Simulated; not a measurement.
# The hydrogen on a lattice site H_F in KZnF3 (Pm-3m) at charge −1, part 2 of 2

One charge state (−1) of a hydrogen on a lattice site in KZnF3 (Pm-3m), run in a cell of 40 host atoms with 1 F taken out and 1 H put in.

Plane-wave PAW DFT, PBE; relaxation and single points of a defect supercell at fixed charge in a uniform background.

So far: The structure; Relaxation, PBE.

**3. Single point**

Level of this step: plane-wave PAW DFT, PBE; single point of a charged defect supercell on the structure relaxed with PBE.

This run also reports how far each state near the gap is spread, and the spin density at the nuclei.

File qm1_M1.point/input.yaml:

```yaml
crystal:
  checkpoint: "../qm1_M1.relax.run"
  host: checkpoint
total_charge: -1
basis:
  ecutwfc: 420
  xc_grid: 2
hamiltonian:
  xc: pbe
kpoints:
  mp_grid: { grid: [1, 1, 1], shift: [0.25, 0.25, 0.25] }
magnetization:
  spin_polarized: true
  initial_magnetization: 1
  spin_locking: { lock_magnetization: hard }
scf:
  occupations: { method: fixed }
  max_iter: 80
output:
  forces: true
  eigenvalues: true
  charged_corrections:
    epsilon: 2.38
    static_epsilon: 10.61
    defect_position: [0.25, 0.5, 0.25]
  eigenstates: { localisation: true }
  populations: true
  efg: {}
  band_densities: [{ bands: [v1, v1] }, { bands: [c1, c1] }]
  write_density: true
  write_potential: true
  volumetric_format: npy
checkpoint:
  read: "../qm1_M1.relax.run"
  write: "../qm1_M1.point.run"
  compress: false
  write_wavefunctions: false
  write_every: 100000
```

Command:

```console
$ dft run input.yaml --threads 2 --pin off --max-ram 3768MiB --backend cpu --events-out ev --progress --plain --runs-dir out
```

Numbers of over 12 decimals in the logs are rounded to 6 here.

The program printed:

```text
[...]
crystal.checkpoint: the structure is that of <dir>, a `relax` run, at its step 14: its result, under pbe at a charge of -1 e; 40 atoms read, 0 with a starting moment; crystal.structure_sha256 for this input is
[...]
Crystal: 40 atoms, lattice volume = 562.551 Å³
Basis set: ecut = 420 eV, 11067 PW (Γ), exchange–correlation on 120×120×120 points (8 copies of the dense FFT grid, shifted against one another)
Bands: 206, of which v1, the nominal top of the filled ones, is band 166 counted from 1 (165 counted from 0)
Symmetry: 1 space group operations
[...]
k-points: 1
[...]
Starting moments: Σ|m| = 1 μB on 40 of 40 sites; this step starts from the density that it was given
[...]
SCF iter   1: F=—  HF=-57488.695852 eV  |F-HF|=—  |Δ(HF+E_count)|=         —  Δρ=9.96e-7 (↑9.94e-7 ↓9.96e-7)  dr2=4.23e-8  dr2_m=1.79e-10  M=1.000 μB ∫|m|=1.073 μB  β_m=0.30  ethr=4.05e-11  ⟨swp⟩=3.5  Hψ=1021  notcnv=0
[...]
SCF iter   2: F=-57488.695852 eV  HF=-57488.695852 eV  |F-HF|=4.05e-9  |Δ(HF+E_count)|=   3.83e-9  Δρ=7.85e-7 (↑7.85e-7 ↓7.78e-7)  dr2=2.85e-8  dr2_m=9.94e-11  M=1.000 μB ∫|m|=1.073 μB  ethr=1.28e-11  ⟨swp⟩=6.0  Hψ=1883  notcnv=0
SCF 1 converged in 2 iterations: F = -57488.695852 eV  dr2 = 2.85e-8
[...]
SCF converged after 2 iterations
Magnetization: 1.0000 μB (166.0000 up, 165.0000 down)
Absolute magnetization: 1.0399 μB (∫|ρ↑−ρ↓|, with the PAW one-centre terms)
[...]
Per-site moments (μB) at R_I (Å): [(0.00346735, 1.167337), (0.027092, 0.752860), (0.00600353, 0.845743), [... 37 left out ...]
Free energy (F): -57488.695852 eV
[...]
Internal energy: -57488.695852 eV  (E = F + TS)
E sigma→0 (E₀):  -57488.695852 eV
Fermi energy:    7.844382 (↑ 7.844382, ↓ 3.662521) eV
[...]
--- Forces (eV/Å), atoms counted from 1 ---
  atom   1  K      0.00507506     0.00237888     0.00075295
  atom   2  Zn     0.00638190     0.01225076     0.00131565
  [... 2 atoms left out ...]
  atom   5  F     -0.00270522     0.00061276    -0.00593620
  [... 4 atoms left out ...]
  atom  10  F     -0.00228754    -0.00294380    -0.00658965
  [... 1 atom left out ...]
  atom  12  Zn     0.00740665    -0.01672682    -0.01053675
  atom  13  F     -0.00805821    -0.00472625     0.00051819
  atom  14  H     -0.00509715     0.00253883    -0.00373062
  atom  15  F     -0.00144717    -0.00735571    -0.00792724
  [... 4 atoms left out ...]
  atom  20  F      0.00168017    -0.00788760     0.00994149
  [... 2 atoms left out ...]
  atom  23  F     -0.00404935    -0.00514681    -0.00373590
  [... 9 atoms left out ...]
  atom  33  F      0.00493454    -0.00824827     0.00045652
  [... 7 atoms left out ...]
  max |Σ_I F_I| component: 2.17e-4 eV/Å
--- PAW observables at the nuclei: V_zz in 10²¹ V/m², potentials from the cell's mean, atoms counted from 1 ---
  [... 2 lines on atoms farther from the defect left out ...]
  atom   2  Zn V_zz =    +0.587690   η = 0.3350   by run symmetry: allowed
            electrostatic potential = -3940.928335 V   contact ρ = 166595.469573 e/Å³   contact ρ_s (e/Å³): all electrons +12.048884, valence +11.966153
  [... 4 lines on atoms farther from the defect left out ...]
  atom   5  F  V_zz =   +10.217268   η = 0.0161   by run symmetry: allowed
[...]
atom  10  F  V_zz =    +9.610544   η = 0.0341   by run symmetry: allowed
[...]
atom  12  Zn V_zz =    -2.388005   η = 0.0297   by run symmetry: allowed
[...]
atom  13  F  V_zz =    +9.361226   η = 0.0083   by run symmetry: allowed
[...]
atom  14  H  V_zz =    +0.558929   η = 0.0082   by run symmetry: allowed
[...]
atom  15  F  V_zz =    +9.352170   η = 0.0093   by run symmetry: allowed
[...]
atom  20  F  V_zz =    +9.922687   η = 0.0229   by run symmetry: allowed
[...]
atom  23  F  V_zz =    +9.613077   η = 0.0315   by run symmetry: allowed
[...]
atom  33  F  V_zz =    +9.912492   η = 0.0240   by run symmetry: allowed
[...]
--- Charged-cell corrections in eV (Makov–Payne, q = -1.000 e, ε = 2.380 of the electrons, 10.610 with the ions) ---
[...]
E_corr1          = +1.039750  (monopole, q²α_M/2εL)
  F Makov-Payne    = n/a  (the rows are of the electrons' constant alone; dft place-levels tells what screens the charge)
[...]
--- Band table (eV) ---
[...]
--- Löwdin populations: 40 sites ---
  site symbol       q [e]    m [muB]
     0      K      8.2308     0.0374
     1     Zn     10.6578     0.1499
  [... 2 atoms left out ...]
     4      F      7.7310     0.0078
  [... 4 atoms left out ...]
     9      F      7.7344     0.0150
  [... 1 atom left out ...]
    11     Zn     10.5959     0.1001
    12      F      7.7360     0.0133
    13      H      1.5518     0.0178
    14      F      7.7361     0.0133
  [... 4 atoms left out ...]
    19      F      7.7329     0.0057
  [... 2 atoms left out ...]
    22      F      7.7344     0.0150
  [... 9 atoms left out ...]
    32      F      7.7329     0.0057
  [... 7 atoms left out ...]
  spilling = 0.004683 (of n_electrons = 331.000000)
--- Band densities, each state counted as filled ---
  window                                       electrons  max residual (eV)  cut levels
  bands: [v1, v1]                    1.000000 + 1.000000             1.7e-5           0
  bands: [c1, c1]                    1.000000 + 1.000000             2.2e-5           0
```

The job ended after 24 s (2 threads of Arm Neoverse V2, shared host; peak memory 1.4 GiB).

From eigenstates.tsv, first k-point; energies on the run's zero. The participation number counts the atoms that a state is spread over, of 40; bands count from 0.

| spin | band | energy (eV) | occupation | participation | largest share on | share |
| --- | --- | --- | --- | --- | --- | --- |
| down | 159 | 2.675 | 1.00 | 17.9 | F4 | 0.14 |
| down | 160 | 3.022 | 1.00 | 13.7 | Zn7 | 0.11 |
| down | 161 | 3.054 | 1.00 | 13.0 | Zn37 | 0.13 |
| down | 162 | 3.064 | 1.00 | 14.3 | Zn37 | 0.13 |
| down | 163 | 3.086 | 1.00 | 17.9 | Zn17 | 0.09 |
| down | 164 | 3.663 | 1.00 | 6.3 | H14 | 0.34 |
| down | 165 | 7.960 | 0.00 | 27.4 | Zn2 | 0.09 |
| down | 166 | 8.651 | 0.00 | 19.7 | Zn2 | 0.13 |
| down | 167 | 9.406 | 0.00 | 22.6 | Zn22 | 0.09 |
| down | 168 | 9.817 | 0.00 | 24.6 | Zn27 | 0.10 |
| down | 169 | 10.119 | 0.00 | 25.0 | Zn37 | 0.10 |
| up | 160 | 3.005 | 1.00 | 13.9 | Zn7 | 0.11 |
| up | 161 | 3.043 | 1.00 | 12.9 | Zn37 | 0.13 |
| up | 162 | 3.053 | 1.00 | 14.1 | Zn37 | 0.13 |
| up | 163 | 3.071 | 1.00 | 18.3 | Zn17 | 0.09 |
| up | 164 | 3.612 | 1.00 | 6.7 | H14 | 0.33 |
| up | 165 | 7.844 | 1.00 | 25.1 | Zn2 | 0.11 |
| up | 166 | 8.545 | 0.00 | 21.0 | Zn2 | 0.12 |
| up | 167 | 9.336 | 0.00 | 22.5 | Zn22 | 0.09 |
| up | 168 | 9.739 | 0.00 | 24.9 | Zn27 | 0.10 |
| up | 169 | 10.044 | 0.00 | 25.0 | Zn37 | 0.10 |
| up | 170 | 10.457 | 0.00 | 23.4 | Zn17 | 0.08 |

Under PBE at one point at (¼, ¼, ¼), the highest filled state is spin up, spread over 25 of 40 atoms, and the lowest empty one, 0.12 eV above it, is spin down, spread over 27 of 40 atoms.

Löwdin populations of the atoms near the centre, and their excess over far atoms of the same element, which can also hold differences between inequivalent host sites (the log counts sites from 0):

| atom | distance from the centre (Å) | electrons | excess |
| --- | --- | --- | --- |
| H14 | 0.07 | 1.552 | - |
| Zn2 | 1.76 | 10.658 | 0.162 |
| Zn12 | 1.91 | 10.596 | 0.100 |
| F23 | 2.90 | 7.734 | 0.002 |
| F15 | 2.90 | 7.736 | 0.003 |
| F10 | 2.90 | 7.734 | 0.002 |
| F13 | 2.91 | 7.736 | 0.003 |
| F33 | 2.91 | 7.733 | 0.000 |

The atoms' spheres hold 0.35 of the 1 μB, none over 0.03 μB.

Isotropic hyperfine couplings from the contact spin densities (Fermi contact term with core polarisation, no dipolar part), the largest:

| atom | isotope | distance from the centre (Å) | contact spin density (e/Å³) | A (MHz) |
| --- | --- | --- | --- | --- |
| F3 | 19F | 2.91 | 1.09 | 679.7 |
| F5 | 19F | 2.91 | 1.09 | 678.9 |
| F20 | 19F | 2.91 | 0.818 | 510.1 |
| F33 | 19F | 2.91 | 0.816 | 508.8 |
| Zn2 | 67Zn | 1.76 | 12.0 | 500.4 |
| F24 | 19F | 5.83 | 0.706 | 440.2 |
| F9 | 19F | 5.83 | 0.704 | 439.0 |
| F4 | 19F | 4.01 | 0.639 | 398.6 |
| F25 | 19F | 5.05 | 0.599 | 373.4 |
| F8 | 19F | 5.04 | 0.599 | 373.4 |

Spin density in the bc plane at fractional x = 0.250, through the centre, with atoms of Zn and F and H within 0.45 Å of it.

Ten even steps from '_' (-3.10 × 1e-2 e/Å³) to '@' (4.15 × 1e-2 e/Å³), each cell a mean:
```
==========----==================++@@++========
==================================++==========
======++++++++++==============================
======++++++++++++====================++======
++====++++----++++====++++========--==++======
**====++++::::======**%%##======--::--++======
++====++++============++======++==--==++++====
======++++++==================++++++++++======
====================================++========
==========++++================================
==========##**================================
==========@@@@==================++**++========
==========**##================================
============================++++==============
======++++++++++++++======++********++++======
======++****++++**++====++**####++++++++======
======**##++__..++**++++****##++::..==++====++
++====**##++__..++**++++++****++::::==++======
======++**##****##**++====++****++++++++======
======++++********++++======++++++++==========
==============++++++==========================
============++==================++##++========
==========**%%++================++@@++========
```
Columns run along b (8.3 Å), rows up along c (8.3 Å). Atoms in or near the plane, at fractional coordinates: Zn at (0.29, 0.25), F at (0.99, 0.25), F at (0.25, 0.00), Zn at (0.25, 0.75), F at (0.00, 0.75), F at (0.25, 0.50), Zn at (0.73, 0.25), H at (0.51, 0.25), F at (0.74, 0.00), Zn at (0.75, 0.75), F at (0.50, 0.75), F at (0.74, 0.50).

Electrostatic potential energy in the bc plane at fractional x = 0.250, through the centre, with atoms of Zn and F and H within 0.45 Å of it. With pseudopotentials it is smooth inside the atoms' cores, unlike the true potential.

Values in eV, 12 rows by 16 columns, each cell a mean:
```
  9  10   9 -14 -23   1  10  10   9  10   7 -18 -22   4  10   9
  7   9   6  -2  -5   4   8   8   7   9   6  -3  -5   3   8   8
-32  -4  -6 -30 -34 -16   2 -24 -32  -4  -6 -30 -34 -16   2 -24
-21   1  -2 -24 -28 -11   4 -14 -21   1  -2 -24 -28 -11   4 -14
 10   9   8   2  -1   6   9  10  10  10   8   1  -1   7   9  10
  9  10   8 -23 -33  -3  10   9   9  10   6 -28 -32   1  10   9
  9  10   9 -12 -22   1   9   9   9  10   8 -15 -18   5  10  10
  9  10   9   3  -5  -2   6   9   9   8   4  -5  -4   6   9   8
-27   4   5 -17 -34 -29  -5  -1 -17   3 -14 -33 -31  -8   0 -30
-16   7   6 -13 -29 -24  -2   3  -4   5  -9 -27 -25  -4   4 -18
 10  10   9   5   0   4   8   9   9   9   7   2   2   8  10  10
  9  10   8 -22 -32  -3   9   9   9  10   6 -26 -29   2  10   9
```
Columns run along b (8.3 Å; values clipped at the 3rd and 97th percentile), rows up along c (8.3 Å). Atoms in or near the plane, at fractional coordinates: Zn at (0.29, 0.25), F at (0.99, 0.25), F at (0.25, 0.00), Zn at (0.25, 0.75), F at (0.00, 0.75), F at (0.25, 0.50), Zn at (0.73, 0.25), H at (0.51, 0.25), F at (0.74, 0.00), Zn at (0.75, 0.75), F at (0.50, 0.75), F at (0.74, 0.50).

Valence density in the bc plane at fractional x = 0.250, through the centre, with atoms of Zn and F and H within 0.45 Å of it. It is the smooth field of the valence electrons, not physical close to the nuclei.

Ten steps, logarithmic in the rise over the least value, from '0' (0 e/Å³) to '9' (34 e/Å³), each cell a mean:
```
00013664100000036752000
00002332100000013431000
00001111000000001210000
32101331012321012321012
64213774124653125752135
75225995225774137973146
64213674124653125752135
32101331012321012321012
00001111000000001210000
00002342100000013431000
00014664100000036752000
00014775200000136752000
00012553100000024531000
00001221000000011210000
11000121100000012210011
42101354211111125531134
74101598411321148952247
64101598411221148852247
42101354211111124421124
10000121100000011110011
00001221000000012210000
00013553100000024541000
00014775200000136762000
```
Columns run along b (8.3 Å), rows up along c (8.3 Å). Atoms in or near the plane, at fractional coordinates: Zn at (0.29, 0.25), F at (0.99, 0.25), F at (0.25, 0.00), Zn at (0.25, 0.75), F at (0.00, 0.75), F at (0.25, 0.50), Zn at (0.73, 0.25), H at (0.51, 0.25), F at (0.74, 0.00), Zn at (0.75, 0.75), F at (0.50, 0.75), F at (0.74, 0.50).

**4. A variation**

The first relaxation is repeated from another random start, with a change in its input.

File qm1_M1.try0/input.yaml:

```yaml
crystal:
  lattice:
    - [8.25506903, 0.0, 0.0]
    - [0.0, 8.25506903, 0.0]
    - [0.0, 0.0, 8.25506903]
  atoms:
    - { symbol: K, position: [0.0, 0.0, 0.0] }
    - { symbol: Zn, position: [0.25, 0.25, 0.25] }
[... 8 atom lines left out ...]
    - { symbol: K, position: [0.0, 0.5, 0.0] }
    - { symbol: Zn, position: [0.25, 0.75, 0.25] }
    - { symbol: F, position: [0.0, 0.75, 0.25] }
    - { symbol: H, position: [0.25, 0.5, 0.25] }
    - { symbol: F, position: [0.25, 0.75, 0.0] }
    - { symbol: K, position: [0.0, 0.5, 0.5] }
[... 3 atom lines left out ...]
    - { symbol: F, position: [0.25, 0.75, 0.5] }
[... 2 atom lines left out ...]
    - { symbol: F, position: [0.5, 0.25, 0.25] }
[... 7 atom lines left out ...]
    - { symbol: K, position: [0.5, 0.5, 0.0] }
[... 1 atom line left out ...]
    - { symbol: F, position: [0.5, 0.75, 0.25] }
[... 2 atom lines left out ...]
    - { symbol: K, position: [0.5, 0.5, 0.5] }
[... 3 atom lines left out ...]
    - { symbol: F, position: [0.75, 0.75, 0.5] }
  host:
    repeats: [2, 2, 2]
    atoms:
      - { symbol: K, position: [0.0, 0.0, 0.0] }
      - { symbol: Zn, position: [0.5, 0.5, 0.5] }
      - { symbol: F, position: [0.0, 0.5, 0.5] }
      - { symbol: F, position: [0.5, 0.0, 0.5] }
      - { symbol: F, position: [0.5, 0.5, 0.0] }
total_charge: -1
basis:
  ecutwfc: 420
  xc_grid: 2
hamiltonian:
  xc: pbe
kpoints:
  mp_grid: { grid: [1, 1, 1], shift: [0.25, 0.25, 0.25] }
magnetization:
  spin_polarized: true
  initial_magnetization: 1
  spin_locking: { lock_magnetization: hard }
scf:
  occupations: { method: fixed }
  max_iter: 80
output:
  forces: true
  charged_corrections:
    epsilon: 2.38
    static_epsilon: 10.61
    defect_position: [0.25, 0.5, 0.25]
relax:
  f_tol: 0.02
  max_steps: 40
  random_displacement: { amplitude: 0.03, seed: 700 }
  constraints:
    - { sites: [0, 5, 6, 7, 8, 16, 17, 20, 21, 23, 24, 25, 26, 27, 28, 29, 31, 34, 36, 37, 38, 39], fix: xyz }
```

The program printed:

```text
[...]
Crystal: 40 atoms, lattice volume = 562.551 Å³
Basis set: ecut = 420 eV, 11067 PW (Γ), exchange–correlation on 120×120×120 points (8 copies of the dense FFT grid, shifted against one another)
Bands: 206, of which v1, the nominal top of the filled ones, is band 166 counted from 1 (165 counted from 0)
Symmetry: 1 space group operations
k-points: 1
[...]
Starting moments: Σ|m| = 1 μB on 40 of 40 sites
[...]
SCF iter   1: F=—  HF=-57540.390666 eV  |F-HF|=—  |Δ(HF+E_count)|=         —  Δρ=9.41e-2 (↑9.27e-2 ↓9.41e-2)  dr2=1.61e2  dr2_m=5.73e-2  M=1.000 μB ∫|m|=1.016 μB  β_m=0.30  ethr=3.10e-3  ⟨swp⟩=5.0  Hψ=1352  notcnv=0  defer=74
[...]
SCF iter  10: F=-57488.438680 eV  HF=-57488.438687 eV  |F-HF|=6.65e-6  |Δ(HF+E_count)|=   7.51e-6  Δρ=2.60e-5 (↑2.56e-5 ↓2.60e-5)  dr2=9.70e-6  dr2_m=1.99e-8  M=1.000 μB ∫|m|=1.068 μB  ethr=3.02e-9  ⟨swp⟩=4.0  Hψ=1257  notcnv=0
SCF 1 converged in 10 iterations: F = -57488.438680 eV  dr2 = 9.70e-6
[...]
relax step   1: F+E_penalty+E_count = -57488.43868007 eV  Δ(F+E_penalty+E_count) = +0.000e0 eV  max|allowed force component| = 1.162e0 eV/Å  Δτ_max = 0.0000 Å  (10 SCF iters, dr2 threshold 1.00e-5 eV, accepted)
[...]
relax step   2: F+E_penalty+E_count = -57488.50541870 eV  Δ(F+E_penalty+E_count) = -6.674e-2 eV  max|allowed force component| = 8.314e-1 eV/Å  Δτ_max = 0.1940 Å  (6 SCF iters, dr2 threshold 8.43e-5 eV, accepted)
[...]
F+E_penalty+E_count = -57488.66100558 eV   max|allowed force component| = 1.519e-2 eV/Å
  atoms:
    - { symbol: K, position: [0.0, 0.0, 0.0] }
    - { symbol: Zn, position: [0.249361, 0.270267, 0.249304] }
    - { symbol: F, position: [-0.002513, 0.255255, 0.250725] }
    - { symbol: F, position: [0.249911, 6.136160065283622e-5, 0.249978] }
    - { symbol: F, position: [0.250536, 0.254796, -0.002346] }
    - { symbol: K, position: [0.0, 0.0, 0.500000] }
    - { symbol: Zn, position: [0.250000, 0.250000, 0.750000] }
    - { symbol: F, position: [0.0, 0.250000, 0.750000] }
    - { symbol: F, position: [0.250000, 0.0, 0.750000] }
    - { symbol: F, position: [0.250282, 0.254160, 0.501770] }
    - { symbol: K, position: [-0.003125, 0.499881, -0.003063] }
    - { symbol: Zn, position: [0.250691, 0.729761, 0.250726] }
    - { symbol: F, position: [-0.001651, 0.746025, 0.249316] }
    - { symbol: H, position: [0.249865, 0.499883, 0.250281] }
    - { symbol: F, position: [0.249226, 0.746171, -0.001516] }
    - { symbol: K, position: [-0.003496, 0.500022, 0.503291] }
    - { symbol: Zn, position: [0.250000, 0.750000, 0.750000] }
[...]
- { symbol: K, position: [0.500000, 0.0, 0.0] }
    - { symbol: Zn, position: [0.750000, 0.250000, 0.250000] }
[...]
- { symbol: K, position: [0.500000, 0.0, 0.500000] }
    - { symbol: Zn, position: [0.750000, 0.250000, 0.750000] }
[...]
- { symbol: K, position: [0.503451, 0.500171, -0.003251] }
    - { symbol: Zn, position: [0.750000, 0.750000, 0.250000] }
[...]
- { symbol: F, position: [0.750000, 0.750000, 0.0] }
    - { symbol: K, position: [0.503135, 0.500237, 0.502932] }
    - { symbol: Zn, position: [0.750000, 0.750000, 0.750000] }
    - { symbol: F, position: [0.500000, 0.750000, 0.750000] }
    - { symbol: F, position: [0.750000, 0.500000, 0.750000] }
    - { symbol: F, position: [0.750000, 0.750000, 0.500000] }
[key lines of the parts left out:]
SCF converged after 3 iterations
Magnetization: 1.0000 μB (166.0000 up, 165.0000 down)
Free energy (F): -57488.661006 eV
Fermi energy:    7.869042 (↑ 7.869042, ↓ 3.794829) eV
```

Elapsed: 77 s, on 2 threads; peak memory 1.4 GiB.

The run converged with other settings, drawn as a test and not checked for convergence; the results below rest on the first set.

What was changed: neighbours alone relax (within 4.5 A).

Its energy stands 0.035 eV above that of the sound run.

From the caveats of place-levels on the PBE run of this state at one point at (¼, ¼, ¼), each cut to its opening words:

- charge −1 (1 μB): how wide its charge is, is not read beside other atoms or cores, and a band state would take no correction
- charge −1 (1 μB): a band-filling correction moves a carrier to the host's band edge, which changes its energy by -0.929 eV
- charge −1 (1 μB): its displacements don't fall off away from the defect: farther atoms stand 0.026 Å off the host's places
- charge −1 (1 μB): flagged: stability check not made

**5. Summary of results**

```yaml
charge: −1
total_moment: 1.00 μB, locked in the input
energy_gained_in_the_first_finished_relaxation_of_this_state_as_set_up: 0.21 eV, from the randomly displaced start
largest_displacement_from_the_ideal_sites: 0.30 Å
neighbours_of_h14: Zn 1.83, Zn 1.84, F 2.86, F 2.86, F 2.86, F 2.87 Å
move_of_h14_off_its_site: 0.06 Å
highest_filled_state_at_the_first_k_point: spin up, spread over 25 of 40 atoms
lowest_empty_state_at_the_first_k_point: 0.12 eV above it, spin down, spread over 27 of 40 atoms
```

What this shows: At charge −1 the cell relaxes by 0.21 eV from its start (a figure that depends in part on that start) in its first finished relaxation; after the last one (PBE) atoms stand up to 0.30 Å from the ideal sites; at the first k-point the highest filled state is spread over 25 of 40 atoms and the lowest empty one lies 0.12 eV above it. place-levels (PBE) holds charge −1 at 1 μB, and puts (0/−1) at 3.75 eV (with band filling) above the valence top, with a gap of 3.71 eV. The energy fell by 0.207 eV from the randomly displaced start; against the sites as typed, Zn2 ends farthest off, by 0.30 Å, once the mean shift is taken out. Under PBE at one point at (¼, ¼, ¼), the place-levels run that reads this state adds a band-filling term of -0.93 eV, which it does where it finds carriers beyond a band edge of the host. Under PBE the spin or a carrier reads as spread out; as far as it is, those hyperfine couplings shrink as the cell grows and aren't those of a centre alone. Limits: one k-point off the zone centre stands for the whole zone; the images are only 8.3 Å apart; PBE makes the gap too small and tends to spread out bound carriers.

[Logs are printed without paths, hosts, clocks, repeated set-up lines and the standing remarks that a program may print on its own settings, such as how far it seeks lower states.]

[Hosts, paths, dates, database ids (printed as entryN), source tags and the programs' standing remarks are cut or masked in the printed files.]

[A defect's name tells the site on which it was built; relaxed atoms can leave that site.]

[For some hosts the program warned that the k-mesh of the response run may be too coarse for force constants and the static dielectric constant; such warnings are not shown here.]
